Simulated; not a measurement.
## LiTaO3 (R3c): the dielectric response by several routes

Aim: the electronic dielectric constant of LiTaO3 (R3c) by perturbation theory, a sum over states and the RPA step of G0W0.

Method: linear response on LDA, plane waves, PAW.

Most raw output is cut from this account.

## (1) The starting structure

The structure is trigonal, space group R3c (No. 161). Conventional cell: a = 5.154 Å, b = 5.154 Å, c = 13.783 Å, α = 90.00°, β = 90.00°, γ = 120.00°. Nearest to Li lie 6 O at 2.04 to 2.31 Å. Nearest to Ta lie 6 O at 1.91 to 2.07 Å. Nearest to O lie 2 Ta at 1.91 to 2.07 Å and 2 Li at 2.04 to 2.31 Å. Farther neighbours and most contacts between anions are not listed.

The cell and positions come from the Crystallography Open Database and are kept as given unless a step says otherwise. Spin-orbit coupling is left out unless a step names it. The default PAW set here is soft_2. Its files were made with PBE.

## (2) Response to a homogeneous field

ε∞ sets how strongly the crystal screens. Perturbation theory gives it with local fields and without a sum over empty bands.

This step: dielectric response by perturbation theory, LDA, plane waves, PAW.

The input, input.yaml:

```yaml
crystal:
  lattice:
    - [2.577, 1.4878316437, 4.5943333333]
    - [-2.577, 1.4878316437, 4.5943333333]
    - [0.0, -2.9756632874, 4.5943333333]
  atoms:
    - { symbol: Li, position: [0.2808, 0.2808, 0.2808] }
    - { symbol: Li, position: [0.7808, 0.7808, 0.7808] }
    - { symbol: Ta, position: [0.0009, 0.0009, 0.0009] }
    - { symbol: Ta, position: [0.5009, 0.5009, 0.5009] }
    - { symbol: O, position: [0.11927, 0.3637, 0.72643] }
    - { symbol: O, position: [0.72643, 0.11927, 0.3637] }
    - { symbol: O, position: [0.3637, 0.72643, 0.11927] }
    - { symbol: O, position: [0.22643, 0.8637, 0.61927] }
    - { symbol: O, position: [0.8637, 0.61927, 0.22643] }
    - { symbol: O, position: [0.61927, 0.22643, 0.8637] }
kpoints:
  mp_grid: { grid: [6, 6, 6] }
hamiltonian:
  xc: lda
scf:
  occupations: { method: fixed }
dielectric: {}
```

Command:

```bash
> dft run input.yaml --threads 3 --pin off --max-ram 92160MiB --backend cuda --events-out ev --progress --plain --runs-dir out --devices 1 --max-vram 13GiB  # rebuilt from the run's record
```

Wall time 25 s (1 × NVIDIA H100 80GB HBM3 (shared by 6 runs) with 3 threads of AMD EPYC 7R13 (Zen 3), shared host); peak memory 1.8 GiB.

One over ε∞ averages 0.20, somewhat under the quarter of exact exchange in PBE0.

High-frequency dielectric tensor:

```
5.05 0.00 0.00
0.00 5.05 0.00
0.00 0.00 5.12
```

Born effective charge (e), principal values of the symmetric part by kind of site:

```tsv
atom	atoms with these values	low	middle	high	mean
Li1	2	1.04	1.17	1.17	1.13
Ta3	2	7.18	7.22	7.22	7.21
O5	6	-5.29	-1.63	-1.43	-2.78
```

In full for Li1:

```
 1.17 -0.17  0.00
 0.17  1.17  0.00
 0.00  0.00  1.04
```

## (3) Independent-particle spectrum

The independent-particle spectrum shows where the oscillator strength lies, before excitons and local fields.

This step: independent-particle optics on LDA, plane waves, PAW.

input.yaml, as its differences from that of step 2:

```diff
@@ -22,2 +22,4 @@
   occupations: { method: fixed }
-dielectric: {}
+  n_extra_bands: 72
+output:
+  optics: { e_range: [0, 25], de: 0.1, sigma: 0.2 }
```

Wall time 34 s (1 × NVIDIA H100 80GB HBM3 (shared by 6 runs) with 3 threads); peak memory 2 GiB.

Numbers from this step:

| Property | Result |
| --- | --- |
| ε∞ without local fields (xx, yy, zz) | 5.449, 5.449, 5.329 |
| electrons in the f-sum (xx, yy, zz) | 50.50, 50.50, 50.50 |
| bands in the explicit sum (the static value is completed to all bands) | 106 |

The sum gives ε∞ = 5.45 and 5.33 without local fields.

The ε₂ has structure finer than the step of the table below, so its rows give means over 0.5 eV, whole bins alone (the curve runs from 0 to 25 eV). Peaks (eV: height): xx=yy 5.60: 8.90, 9.20: 4.64; zz 4.70: 10.1, 5.90: 8.30, 9.20: 5.46.

Independent particles, no local fields, Gaussian width 0.2 eV. Table of ε₂ by photon energy; means over each step:

```tsv
photon energy (eV)	xx=yy	zz
3.0	0	0
3.5	0.0319	0.00768
4.0	1.41	1.13
4.5	6.39	7.97
5.0	8.47	8.43
5.5	8.70	6.64
6.0	7.94	7.64
6.5	5.20	4.85
7.0	3.28	2.49
7.5	2.22	1.86
8.0	1.98	2.10
8.5	2.46	2.53
9.0	4.17	4.60
9.5	4.25	4.47
10.0	4.14	3.73
10.5	3.66	3.53
11.0	3.49	3.92
11.5	3.36	3.23
12.0	2.75	2.40
12.5	2.62	2.29
13.0	2.40	2.48
13.5	2.34	2.39
14.0	2.25	1.97
14.5	1.92	1.64
15.0	1.70	1.47
15.5	1.61	1.45
16.0	1.47	1.54
16.5	1.63	1.67
17.0	1.78	1.62
17.5	1.68	1.58
18.0	1.47	1.84
18.5	1.38	1.55
19.0	1.46	1.42
19.5	1.30	1.31
20.0	1.31	1.43
20.5	1.40	1.40
21.0	1.35	1.43
21.5	1.15	1.27
22.0	0.899	0.787
22.5	0.701	0.619
23.0	0.698	0.590
23.5	0.675	0.522
24.0	0.574	0.484
24.5	0.593	0.505
```

The loss function has structure finer than the step of the table below, so its rows give means over 0.5 eV, whole bins alone (the curve runs from 0 to 25 eV). Peaks (eV: height): xx=yy 7.40: 0.386, 22.50: 1.45, 23.80: 1.47; zz 7.10: 0.432, 22.60: 1.64.

Independent particles, no local fields, Gaussian width 0.2 eV. Table of loss function by photon energy; means over each step:

```tsv
photon energy (eV)	xx=yy	zz
3.0	0	0
3.5	4.1e-4	1.0e-4
4.0	0.0107	0.00751
4.5	0.0419	0.0435
5.0	0.0720	0.0992
5.5	0.0936	0.108
6.0	0.122	0.126
6.5	0.197	0.212
7.0	0.307	0.386
7.5	0.361	0.297
8.0	0.237	0.187
8.5	0.152	0.142
9.0	0.150	0.132
9.5	0.201	0.210
10.0	0.217	0.240
10.5	0.262	0.259
11.0	0.269	0.241
11.5	0.298	0.314
12.0	0.359	0.413
12.5	0.377	0.417
13.0	0.411	0.386
13.5	0.417	0.415
14.0	0.444	0.510
14.5	0.519	0.604
15.0	0.580	0.636
15.5	0.601	0.589
16.0	0.617	0.546
16.5	0.537	0.506
17.0	0.517	0.562
17.5	0.587	0.539
18.0	0.664	0.511
18.5	0.675	0.628
19.0	0.658	0.684
19.5	0.730	0.706
20.0	0.722	0.656
20.5	0.685	0.696
21.0	0.736	0.688
21.5	0.872	0.760
22.0	1.11	1.23
22.5	1.40	1.59
23.0	1.30	1.55
23.5	1.35	1.55
24.0	1.38	1.31
24.5	1.24	1.11
```

## (4) RPA screening from the G0W0 run

G0W0 replaces the xc potential by the self-energy, built once from these orbitals. Only a window of levels is corrected, while the sums run over the empty bands that the input names.

This step: G0W0 on LDA, plane waves, PAW.

input.yaml, as its differences from that of step 3:

```diff
@@ -17,3 +17,3 @@
 kpoints:
-  mp_grid: { grid: [6, 6, 6] }
+  mp_grid: { grid: [4, 4, 4] }
 hamiltonian:
@@ -22,4 +22,7 @@
   occupations: { method: fixed }
-  n_extra_bands: 72
-output:
-  optics: { e_range: [0, 25], de: 0.1, sigma: 0.2 }
+gw:
+  n_empty_bands: 579
+  ecut_chi: 180.0
+  qp_bands: [v3, c3]
+  qp_kpoints: band_edges
+  screening: { model: contour_deformation }
```

It took 72 s on 1 × NVIDIA H100 80GB HBM3 (shared by 6 runs) with 3 threads; peak memory 2.1 GiB.

This step gave:

| Item | Value |
| --- | --- |
| bands summed | 613 |
| RPA ε∞ on this mesh (eigenvalues) | 4.911, 4.911, 5.009 |
| plane waves in the screening matrix | 563 |
| G0W0 gap on the mesh | 5.534 eV |
| k of the valence top | 0, 0, 0 |
| k of the conduction bottom | 0, 0, 0 |
| starting gap on the mesh | 3.795 eV |
| least direct G0W0 gap on the computed points | 5.534 eV |

The gap on the mesh goes from 3.80 eV to 5.53 eV, a correction of +1.74 eV. Between the two edge states, bare exchange in place of the xc potential would open the gap by 10.93 eV, and correlation takes back 9.20 eV.

Mean over the mesh in bins of 0.25 1/Å. Static inverse dielectric function, diagonal against length of q+G:

```tsv
length of q+G (Å⁻¹)	static inverse dielectric function, diagonal
0.36	0.228
0.53	0.264
0.74	0.311
1.01	0.373
1.26	0.441
1.51	0.505
1.76	0.566
2.00	0.621
2.25	0.671
2.51	0.717
2.75	0.755
3.00	0.787
3.25	0.814
3.50	0.837
3.75	0.857
4.00	0.874
4.25	0.889
4.50	0.902
4.75	0.914
5.00	0.925
5.25	0.935
5.50	0.944
5.76	0.952
6.00	0.959
6.25	0.965
6.50	0.971
6.75	0.976
```

## (5) The values together

Times are wall times on 1 × NVIDIA H100 80GB HBM3 (shared by 6 runs) with 3 threads of AMD EPYC 7R13 (Zen 3), shared host, good to a factor of about two.

```tsv
method	mesh	ε∞, low	middle	high	mean	time
perturbation theory (local fields and xc kernel)	6×6×6	5.05	5.05	5.12	5.07	25 s
sum over states (no local fields)	6×6×6	5.33	5.45	5.45	5.41	34 s
RPA with local fields, on the GW mesh	4×4×4	4.91	4.91	5.01	4.94	72 s
```

## (6) Results

| Item | Value |
| --- | --- |
| perturbation theory (local fields and xc kernel) | 5.05, 5.05, 5.12 |
| sum over states (no local fields) | 5.33, 5.45, 5.45 |
| RPA with local fields, on the GW mesh | 4.91, 4.91, 5.01 |

In words: Mean Born effective charge: Li1 1.13, Ta3 7.21, O5 -2.78 e. Distinct peaks of the ε₂ (xx=yy) stand at 5.6 and 9.2 eV; the one at 5.6 eV is strongest. Distinct peaks of the loss function (xx=yy) stand at 7.4, 22.5 and 23.8 eV; the one at 23.8 eV is strongest. The sum without local fields gives 5.41 in the mean against 5.07 by perturbation theory; local fields lower ε∞ and the xc kernel gives part of it back, though the sum also carries the error of its own mesh. The RPA values on the 4×4×4 mesh average 0.97 times those of perturbation theory (means 4.94 and 5.07). Without the xc kernel RPA should lie a little lower, and the mean does, by little. LDA usually puts the gap too low, which tends to raise ε∞. Ions are clamped, so the lattice part of the static constant is not in these numbers.

[Paths, hosts, dates, memory and timing lines, banners, echoed tables and standing remarks are left out of the program output.]

[Logs are printed without paths, hosts, clocks, repeated set-up lines and the standing remarks that a program may print on its own settings, such as how far it seeks lower states.]

[Runs of the session that timed out or met a known fault of the program may be left out.]

[Cells called generated may have been cut or substituted from an entry of the Crystallography Open Database or the Materials Project.]

[Hosts, paths, dates, database ids (printed as entryN), source tags and the programs' standing remarks are cut or masked in the printed files.]
